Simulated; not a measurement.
# V_C in K2PtC2 (P-3m1), charge +2, part 2 of 2

How does the lattice of K2PtC2 (P-3m1) respond to V_C at charge +2, and which states lie at the filling edge? The model is a cell of 40 host atoms with 1 C taken out.

Plane-wave PAW DFT, PBEsol; relaxation and single points of a defect supercell at fixed charge in a uniform background.

So far: The starting structure; Geometry, PBEsol.

## Step 3: Levels and charges at this geometry

Level of this step: plane-wave PAW DFT, PBEsol; single point of a charged defect supercell on the structure relaxed with PBEsol.

This run also reports how far each state near the gap is spread.

Contents of qp2.point/input.yaml:

```yaml
crystal:
  checkpoint: "../qp2.relax.run"
  host: checkpoint
total_charge: 2
basis:
  ecutwfc: 420
  xc_grid: 2
hamiltonian:
  xc: pbesol
kpoints:
  mp_grid: { grid: [1, 1, 1], shift: [0.25, 0.25, 0.25] }
scf:
  occupations: { method: fermi_dirac, width: 0.01 }
  max_iter: 60
output:
  forces: true
  eigenvalues: true
  charged_corrections:
    epsilon: [3.44, 3.44, 16.86]
    static_epsilon: [5.98, 5.98, 26.06]
    defect_position: [0.5, 0.5, 0.561057]
  eigenstates: { localisation: true }
  populations: true
  band_densities: [{ bands: [v1, v1] }, { bands: [c1, c1] }]
  write_density: true
  write_potential: true
  volumetric_format: npy
  elf: true
checkpoint:
  read: "../qp2.relax.run"
  write: "../qp2.point.run"
  compress: false
  write_wavefunctions: false
  write_every: 100000
```

Command:

```
$ dft run input.yaml --threads 4 --pin off --max-ram 6594MiB --backend cpu --events-out ev --progress --plain --runs-dir out
```

Numbers of over 12 decimals in the logs are rounded to 6 here.

Output:

```text
[...]
crystal.checkpoint: the structure is that of <dir>, a `relax` run, at its step 6: its result, under pbesol at a charge of 2 e; 39 atoms read, 0 with a starting moment; crystal.structure_sha256 for this input is
[...]
Crystal: 39 atoms, lattice volume = 934.964 Å³
Basis set: ecut = 420 eV, 18287 PW (Γ), exchange–correlation on 144×144×144 points (8 copies of the dense FFT grid, shifted against one another)
Bands: 212, of which v1, the nominal top of the filled ones, is band 173 counted from 1 (172 counted from 0)
Symmetry: 1 space group operations
[...]
k-points: 1
[...]
Stability of the state it starts from, as read at its close in the unpolarized treatment: not read negative (Ritz values of 1 − χ₀K, real part plus size of imaginary part, from 1.1 to 1.3, by its mixing steps under no symmetry)
[...]
iter 1 solved again at ethr=4.95e-6 eV; its pass at ethr=3.10e-3 eV (dr2=1.71e-2 eV) is discarded
[...]
SCF iter   8: F=-127035.986097 eV  HF=-127035.986097 eV  |F-HF|=3.08e-8  |Δ(HF+E_count)|=   3.32e-9  Δρ=1.28e-6  dr2=3.62e-8  ethr=2.89e-11  ⟨swp⟩=13.0  Hψ=1383  notcnv=0
SCF 1 converged in 8 iterations: F = -127035.986097 eV  dr2 = 3.62e-8
[...]
SCF converged after 8 iterations
Free energy (F): -127035.986097 eV
[...]
Internal energy: -127035.981802 eV  (E = F + TS)
E sigma→0 (E₀):  -127035.983950 eV
Entropy (-TS):   -0.004295 eV (-0.110 meV/atom)
Fermi energy:    5.455685 eV
[...]
--- Forces (eV/Å), atoms counted from 1 ---
  atom   1  K     -0.00027357     0.00422763     0.00126584
  atom   2  K      0.00232576     0.00148841    -0.00002603
  [... 4 atoms left out ...]
  atom   7  K      0.00161229     0.00567805    -0.00109520
  [... 9 atoms left out ...]
  atom  17  K      0.00163836    -0.00406376    -0.00119603
  [... 3 atoms left out ...]
  atom  21  K     -0.00037067     0.00268982     0.00049433
  [... 9 atoms left out ...]
  atom  31  K     -0.00268866    -0.00389940    -0.00129823
  [... 1 atom left out ...]
  atom  33  Pt    -0.00203638    -0.00105280    -0.01367036
  atom  34  C      0.00076502     0.00276328     0.00998577
  [... 2 atoms left out ...]
  atom  37  K     -0.00058420    -0.00314525    -0.00170589
  atom  38  Pt    -0.00055245    -0.00565809    -0.00506257
  atom  39  C     -0.00344654     0.00977853     0.00438039
  max |Σ_I F_I| component: 2.79e-5 eV/Å
[...]
F Makov-Payne    = n/a  (the rows are of the electrons' constant alone; dft place-levels tells what screens the charge)
[...]
--- Band table (eV) ---
[...]
--- Löwdin populations: 39 sites ---
  site symbol       q [e]
     0      K      8.2728
     1      K      8.2610
  [... 4 atoms left out ...]
     6      K      8.2704
  [... 9 atoms left out ...]
    16      K      8.2763
  [... 3 atoms left out ...]
    20      K      8.2786
  [... 9 atoms left out ...]
    30      K      8.2726
  [... 1 atom left out ...]
    32     Pt     17.7146
    33      C      4.6107
  [... 2 atoms left out ...]
    36      K      8.2734
    37     Pt     18.1314
    38      C      4.2833
  spilling = 0.003957 (of n_electrons = 346.000000)
--- Band densities, each state counted as filled ---
  window                                       electrons  max residual (eV)  cut levels
  bands: [v1, v1]                               2.000000             1.2e-9           0
  bands: [c1, c1]                               2.000000             1.4e-7           0
```

Run time: 16 s. Hardware: 4 threads of Arm Neoverse V1, shared host; peak memory 1.4 GiB; 60 s of CPU time.

The column dr2 measures how far the density is from self-consistency, as an energy; F and HF (Harris–Foulkes) agree once it is small.

From eigenstates.tsv, first k-point; energies on the run's zero. The participation number counts the atoms that a state is spread over, of 39; bands count from 0.

| spin | band | energy (eV) | occupation | participation | largest share on | share |
| --- | --- | --- | --- | --- | --- | --- |
| both | 167 | 5.262 | 2.00 | 8.0 | Pt13 | 0.21 |
| both | 168 | 5.290 | 2.00 | 12.2 | Pt23 | 0.16 |
| both | 169 | 5.311 | 2.00 | 11.1 | Pt13 | 0.17 |
| both | 170 | 5.335 | 2.00 | 8.8 | Pt28 | 0.20 |
| both | 171 | 5.396 | 2.00 | 7.9 | Pt8 | 0.21 |
| both | 172 | 5.415 | 1.97 | 10.2 | Pt8 | 0.18 |
| both | 173 | 5.498 | 0.03 | 4.7 | C34 | 0.39 |
| both | 174 | 5.508 | 0.01 | 5.0 | C34 | 0.37 |
| both | 175 | 6.901 | 0.00 | 4.0 | Pt38 | 0.46 |
| both | 176 | 7.479 | 0.00 | 19.2 | Pt38 | 0.14 |
| both | 177 | 7.578 | 0.00 | 25.2 | Pt38 | 0.12 |

Under PBEsol at one point at (¼, ¼, ¼), the highest filled state is spread over 10 of 39 atoms, and the lowest empty one, 0.08 eV above it, is spread over 5 of 39 atoms.

Valence electrons by atom (Löwdin), nearest atoms first, with the excess over far atoms of the same element, which can also hold differences between inequivalent host sites (the log counts sites from 0):

| atom | distance from the centre (Å) | electrons | excess |
| --- | --- | --- | --- |
| C34 | 1.34 | 4.611 | 0.046 |
| Pt38 | 2.03 | 18.131 | 0.085 |
| K17 | 3.06 | 8.276 | 0.015 |
| K7 | 3.06 | 8.270 | 0.009 |
| K37 | 3.07 | 8.273 | 0.012 |
| Pt33 | 3.15 | 17.715 | -0.332 |
| K21 | 3.57 | 8.279 | 0.018 |
| K1 | 3.57 | 8.273 | 0.012 |

Smooth density of the highest filled band in the ac plane at fractional y = 0.500, through the centre, with atoms of Pt and C within 0.45 Å of it.

Ten even steps from '0' (-0.11 × 1e-2 Å⁻³) to '9' (1.26 × 1e-2 Å⁻³), each cell a mean:
```
21100000000000000000000000111
41100000000000100000000000012
00000000000000000000000000000
11000000000000000000000000011
42100000000000100000000000123
80000000000000100000000000114
93110000000000000000000000003
22100000000000000000000000011
00000000000000000000000000000
11100000000000000000000000001
42100000000000000000000000012
11100000000000000000000000111
21100000000001111000000000011
41100000000011111000000000012
00000000000000010000000000000
11000000000000000000000000011
42100000000001111000000000123
90000000000000110000000000113
94210000000001110000000000002
12110000000000000000000000011
00000000000000000000000000000
11000000000000000000000000011
42100000000000000000000000112
11100000000000000000000000111
```
Columns run along a (10.2 Å), rows up along c (10.4 Å). Atoms in or near the plane, at fractional coordinates: Pt at (0.00, 0.25), C at (0.00, 0.44), C at (0.00, 0.06), Pt at (0.00, 0.75), C at (0.00, 0.94), C at (0.00, 0.56), Pt at (0.50, 0.26), C at (0.50, 0.43), C at (0.50, 0.06), Pt at (0.50, 0.76), C at (0.50, 0.94).

Smooth density of the lowest empty band in the ac plane at fractional y = 0.500, through the centre, with atoms of Pt and C within 0.45 Å of it.

Ten even steps from '_' (0.00 Å⁻³) to '@' (0.36 Å⁻³), each cell a mean:
```
__________________________..____..________________________
__________________________::......________________________
__________________________________________________________
__________________________________________________________
__________________________..__....________________________
____________________________....__________________________
__________________________..__....________________________
__________________________________________________________
__________________________________________________________
__________________________________________________________
__________________________________________________________
__________________________________________________________
______________________..--==::--==::______________________
______________________..==@@%%@@##::..____________________
________________________..::....::..______________________
__________________________________________________________
________________________..++--++--________________________
__________________________::--==..________________________
________________________::++::----..______________________
________________________..::__..::..______________________
__________________________________________________________
__________________________________________________________
__________________________________________________________
__________________________________________________________
```
Columns run along a (10.2 Å), rows up along c (10.4 Å). Atoms in or near the plane, at fractional coordinates: Pt at (0.00, 0.25), C at (0.00, 0.44), C at (0.00, 0.06), Pt at (0.00, 0.75), C at (0.00, 0.94), C at (0.00, 0.56), Pt at (0.50, 0.26), C at (0.50, 0.43), C at (0.50, 0.06), Pt at (0.50, 0.76), C at (0.50, 0.94).

Valence density in the ac plane at fractional y = 0.500, through the centre, with atoms of Pt and C within 0.45 Å of it. It is the smooth field of the valence electrons, not physical close to the nuclei.

Ten steps, logarithmic in the rise over the least value, from '_' (0 e/Å³) to '@' (11 e/Å³), each cell a mean:
```
**++--::______________..--++****==::..____________..::==**
**++--::______________..--++**++==::..____________..::==++
++==--..______________..--++++++==::..____________..::==++
++==--::______________::--++**++==::..____________..::==++
%%##++::..__________..::++##%%%%##==::____________::==**%%
@@@@**--..__________..--**@@@@@@%%++::..________..::++%%@@
@@%%**--..__________..--++%%@@@@##==::..________..::==##@@
##**==::..____________..--++****==::..____________..--++**
++==--..________________....::::....______________..::--++
**++--..__________________......__________________..::==++
**++--::________________..........________________..::==++
**++--::________________::--==--::..______________..::==**
**++--::______________..--==++++==::..____________..::==**
**++--::______________..--++++++==::..____________..::==++
++++--..______________..--++**++==::..____________..::==++
++==--::..__________..::--++****==--..____________..::--++
%%##++--..__________..::++##%%%%##==::..__________..--**%%
@@@@##--..__________..--**@@@@@@%%++::..________..::==##@@
@@%%**--..__________..--++%%@@%%##==::____________::==##@@
##**==::..____________..--++****==::..____________..--==**
++==--..______________..::======--::..____________..::--==
**++--::______________..--++**++==::..____________..::==++
**++--::______________..--++**++==::..____________..::==++
**++--::______________..--++****==::..____________..::==**
```
Columns run along a (10.2 Å), rows up along c (10.4 Å). Atoms in or near the plane, at fractional coordinates: Pt at (0.00, 0.25), C at (0.00, 0.44), C at (0.00, 0.06), Pt at (0.00, 0.75), C at (0.00, 0.94), C at (0.00, 0.56), Pt at (0.50, 0.26), C at (0.50, 0.43), C at (0.50, 0.06), Pt at (0.50, 0.76), C at (0.50, 0.94).

## Step 4: A variation

A result that moves with a numerical setting isn't converged in it, so settings are changed against the first run's last step.

Contents of qp2.try1/input.yaml:

```yaml
crystal:
  lattice:
    - [10.19725835, 6.0e-08, 0.0]
    - [-5.09862923, 8.83108475, 0.0]
    - [0.0, 0.0, 10.3823913]
  atoms:
    - { symbol: K, position: [0.15078932, 0.32395404, 0.38772375] }
    - { symbol: K, position: [0.32607289, 0.15355957, 0.10913818] }
[... 3 atom lines left out ...]
    - { symbol: K, position: [0.15480284, 0.32814985, 0.89231311] }
    - { symbol: K, position: [0.33007183, 0.15823866, 0.61270863] }
[... 9 atom lines left out ...]
    - { symbol: K, position: [0.3287254, 0.6698299, 0.61275018] }
[... 3 atom lines left out ...]
    - { symbol: K, position: [0.67667868, 0.327502, 0.38798449] }
[... 4 atom lines left out ...]
    - { symbol: K, position: [0.67220678, 0.32731153, 0.89315109] }
[... 4 atom lines left out ...]
    - { symbol: K, position: [0.67503358, 0.85140224, 0.3874509] }
[... 1 atom line left out ...]
    - { symbol: Pt, position: [0.50057055, 0.50063558, 0.25794431] }
    - { symbol: C, position: [0.50058256, 0.50042278, 0.4318532] }
[... 2 atom lines left out ...]
    - { symbol: K, position: [0.84263027, 0.67456223, 0.6127946] }
    - { symbol: Pt, position: [0.50090889, 0.50104274, 0.75657246] }
    - { symbol: C, position: [0.50101234, 0.50112006, 0.93568569] }
  host:
    repeats: [2, 2, 2]
    atoms:
      - { symbol: K, position: [0.33333333, 0.66666667, 0.77452173] }
      - { symbol: K, position: [0.66666667, 0.33333333, 0.22547827] }
      - { symbol: Pt, position: [0.0, 0.0, 0.5] }
      - { symbol: C, position: [0.0, 0.0, 0.87734371] }
      - { symbol: C, position: [0.0, 0.0, 0.12265629] }
total_charge: 2
basis:
  ecutwfc: 420
  xc_grid: 2
hamiltonian:
  xc: pbesol
kpoints:
  mp_grid: { grid: [1, 1, 1], shift: [0.25, 0.25, 0.25] }
scf:
  occupations: { method: methfessel_paxton, width: 0.1 }
  max_iter: 60
output:
  forces: true
  eigenvalues: true
  charged_corrections:
    epsilon: [3.44, 3.44, 16.86]
    static_epsilon: [5.98, 5.98, 26.06]
    defect_position: [0.5, 0.5, 0.561057]
```

Output:

```text
[...]
Crystal: 39 atoms, lattice volume = 934.964 Å³
Basis set: ecut = 420 eV, 18287 PW (Γ), exchange–correlation on 144×144×144 points (8 copies of the dense FFT grid, shifted against one another)
Bands: 212, of which v1, the nominal top of the filled ones, is band 173 counted from 1 (172 counted from 0)
Symmetry: 1 space group operations
[...]
k-points: 1
[...]
SCF iter   1: F=—  HF=-127037.906216 eV  |F-HF|=—  |Δ(HF+E_count)|=         —  Δρ=2.05e-2  dr2=8.75e0  ethr=1.77e-3  ⟨swp⟩=6.0  Hψ=803  notcnv=0  defer=3
[...]
SCF iter   3: F=—  HF=-127036.067265 eV  |F-HF|=—  |Δ(HF+E_count)|=   3.73e-1  S|Δr|=    0.00e0  Δρ=4.84e-3  dr2=8.75e-1  ethr=9.10e-4  ⟨swp⟩=3.0  Hψ=308  notcnv=0  defer=21
automatic band count: iteration 3 solves 200 bands in place of 212: the levels show a gap, and the empty bands left out lie too high to hold charge; the band table lists the bands solved (type scf.n_extra_bands for more)
SCF iter   4: F=—  HF=-127038.332693 eV  |F-HF|=—  |Δ(HF+E_count)|=    2.27e0  S|Δr|=    0.00e0  Δρ=3.40e-2  dr2=4.50e1  ethr=2.53e-4  ⟨swp⟩=4.0  Hψ=595  notcnv=0  defer=20  recentre
[...]
SCF iter  18: F=-127035.958029 eV  HF=-127035.958029 eV  |F-HF|=7.70e-8  |Δ(HF+E_count)|=   4.05e-9  S|Δr|=    0.00e0  Δρ=2.02e-6  dr2=8.87e-8  ethr=2.89e-11  ⟨swp⟩=13.0  Hψ=1065  notcnv=0
SCF 1 converged in 18 iterations: F = -127035.958029 eV  dr2 = 8.87e-8
[...]
SCF converged after 18 iterations
Stability not checked: this state was not tested for a lower state beside it, because cold or Methfessel-Paxton smearing, or corrected tetrahedra, fill the levels in a way that the test cannot read (fill_not_monotonic; see scf.lower_state_search)
Free energy (F): -127035.958029 eV
[...]
Internal energy: -127035.996360 eV  (E = F + TS)
E sigma→0 (E₀):  -127035.967612 eV
Entropy (-TS):   0.038331 eV (0.983 meV/atom)
Fermi energy:    5.440389 eV
Step filling:    the computed levels leave a gap of 0.1261 eV = 1.3 smearing widths at the electron count; against every level under it full and every level over it empty, smearing changes F+E_penalty+E_count by +32.191 meV and its σ→0 estimate by +22.608 meV
[...]
--- Forces (eV/Å), atoms counted from 1 ---
  atom   1  K     -0.00093295     0.02244893    -0.00039594
  atom   2  K      0.01342714     0.01301665     0.00234472
  [... 4 atoms left out ...]
  atom   7  K      0.01098877     0.01741664    -0.00004425
  [... 9 atoms left out ...]
  atom  17  K      0.00070316    -0.00754526    -0.00149030
  [... 3 atoms left out ...]
  atom  21  K     -0.00004859     0.00753536     0.00077187
  [... 9 atoms left out ...]
  atom  31  K     -0.01336960    -0.01532603    -0.00452808
  [... 1 atom left out ...]
  atom  33  Pt    -0.00196526    -0.00163028    -0.02711266
  atom  34  C     -0.00265508     0.00339771     0.02951590
  [... 2 atoms left out ...]
  atom  37  K      0.00020903    -0.02029507    -0.00063401
  atom  38  Pt     0.00030274    -0.00629274    -0.01184594
  atom  39  C     -0.00132068     0.01192790     0.00537036
  max |Σ_I F_I| component: 2.55e-5 eV/Å
[...]
--- Band table (eV) ---
[...]
```

Run time: 22 s. Hardware: 4 threads; peak memory 1.4 GiB; 84 s of CPU time.

The change under test: scf.occupations.method = "methfessel_paxton" (was "fixed") and scf.occupations.width = 0.1. Keys that steer the run, such as step limits, occupations and the start, can differ too, as the input shows.

The energy moves by 0.027 eV against the sound run on this structure.

From the caveats of place-levels on the PBEsol run of this state at one point at (¼, ¼, ¼), each cut to its opening words:

- charge +2: how wide its charge is, is not read beside other atoms or cores, and a band state would take no correction
- charge +2: a band-filling correction moves a carrier to the host's band edge, which changes its energy by -0.571 eV
- charge +2: the far atoms show a dipole or second moment of the defect's charge, for which the correction takes or leaves out 0.085 eV: further moments aren't read, and [...]
- charge +2: its displacements don't fall off away from the defect: farther atoms stand 0.019 Å off the host's places

## Step 5: Outcome

```
charge                                                                 : +2
total moment                                                           : none, the run has no spin polarisation
energy gained in the first finished relaxation of this state as set up : 0.51 eV, from the randomly displaced start
largest displacement from the ideal sites                              : 0.15 Å
atoms nearest to the centre                                            : C 1.34, Pt 2.03, K 3.06, K 3.06, K 3.07, Pt 3.15 Å
highest filled state at the first k-point                              : spread over 10 of 39 atoms
lowest empty state at the first k-point                                : 0.08 eV above it, spread over 5 of 39 atoms
```

At charge +2 the cell relaxes by 0.51 eV from its start (a figure that depends in part on that start) in its first finished relaxation; after the last one (PBEsol) atoms stand up to 0.15 Å from the ideal sites; at the first k-point the highest filled state is spread over 10 of 39 atoms and the lowest empty one lies 0.08 eV above it. place-levels (PBEsol) holds charge +2 at 0 μB, and puts (+3/+2) at 0.00 eV (with band filling) and (+2/+1) at 0.00 eV (with band filling) above the valence top, with a gap of 0.88 eV. The energy fell by 0.511 eV from the randomly displaced start; against the sites as typed, K31 ends farthest off, by 0.15 Å, once the mean shift is taken out. Under PBEsol at one point at (¼, ¼, ¼), the place-levels run that reads this state adds a band-filling term of -0.57 eV, which it does where it finds carriers beyond a band edge of the host. Filled and empty levels lie under 1 eV apart, and no spin-polarised run was made, so a triplet could lie lower. What this leaves open: one k-point off the zone centre stands for the whole zone; PBEsol makes the gap too small and tends to spread out bound carriers; spin–orbit coupling, which can matter with heavy atoms, is left out.

[Logs are printed without paths, hosts, clocks, repeated set-up lines and the standing remarks that a program may print on its own settings, such as how far it seeks lower states.]

[Hosts, paths, dates, database ids (printed as entryN), source tags and the programs' standing remarks are cut or masked in the printed files.]

[A defect's name tells the site on which it was built; relaxed atoms can leave that site.]

[For some hosts the program warned that the k-mesh of the response run may be too coarse for force constants and the static dielectric constant; such warnings are not shown here.]
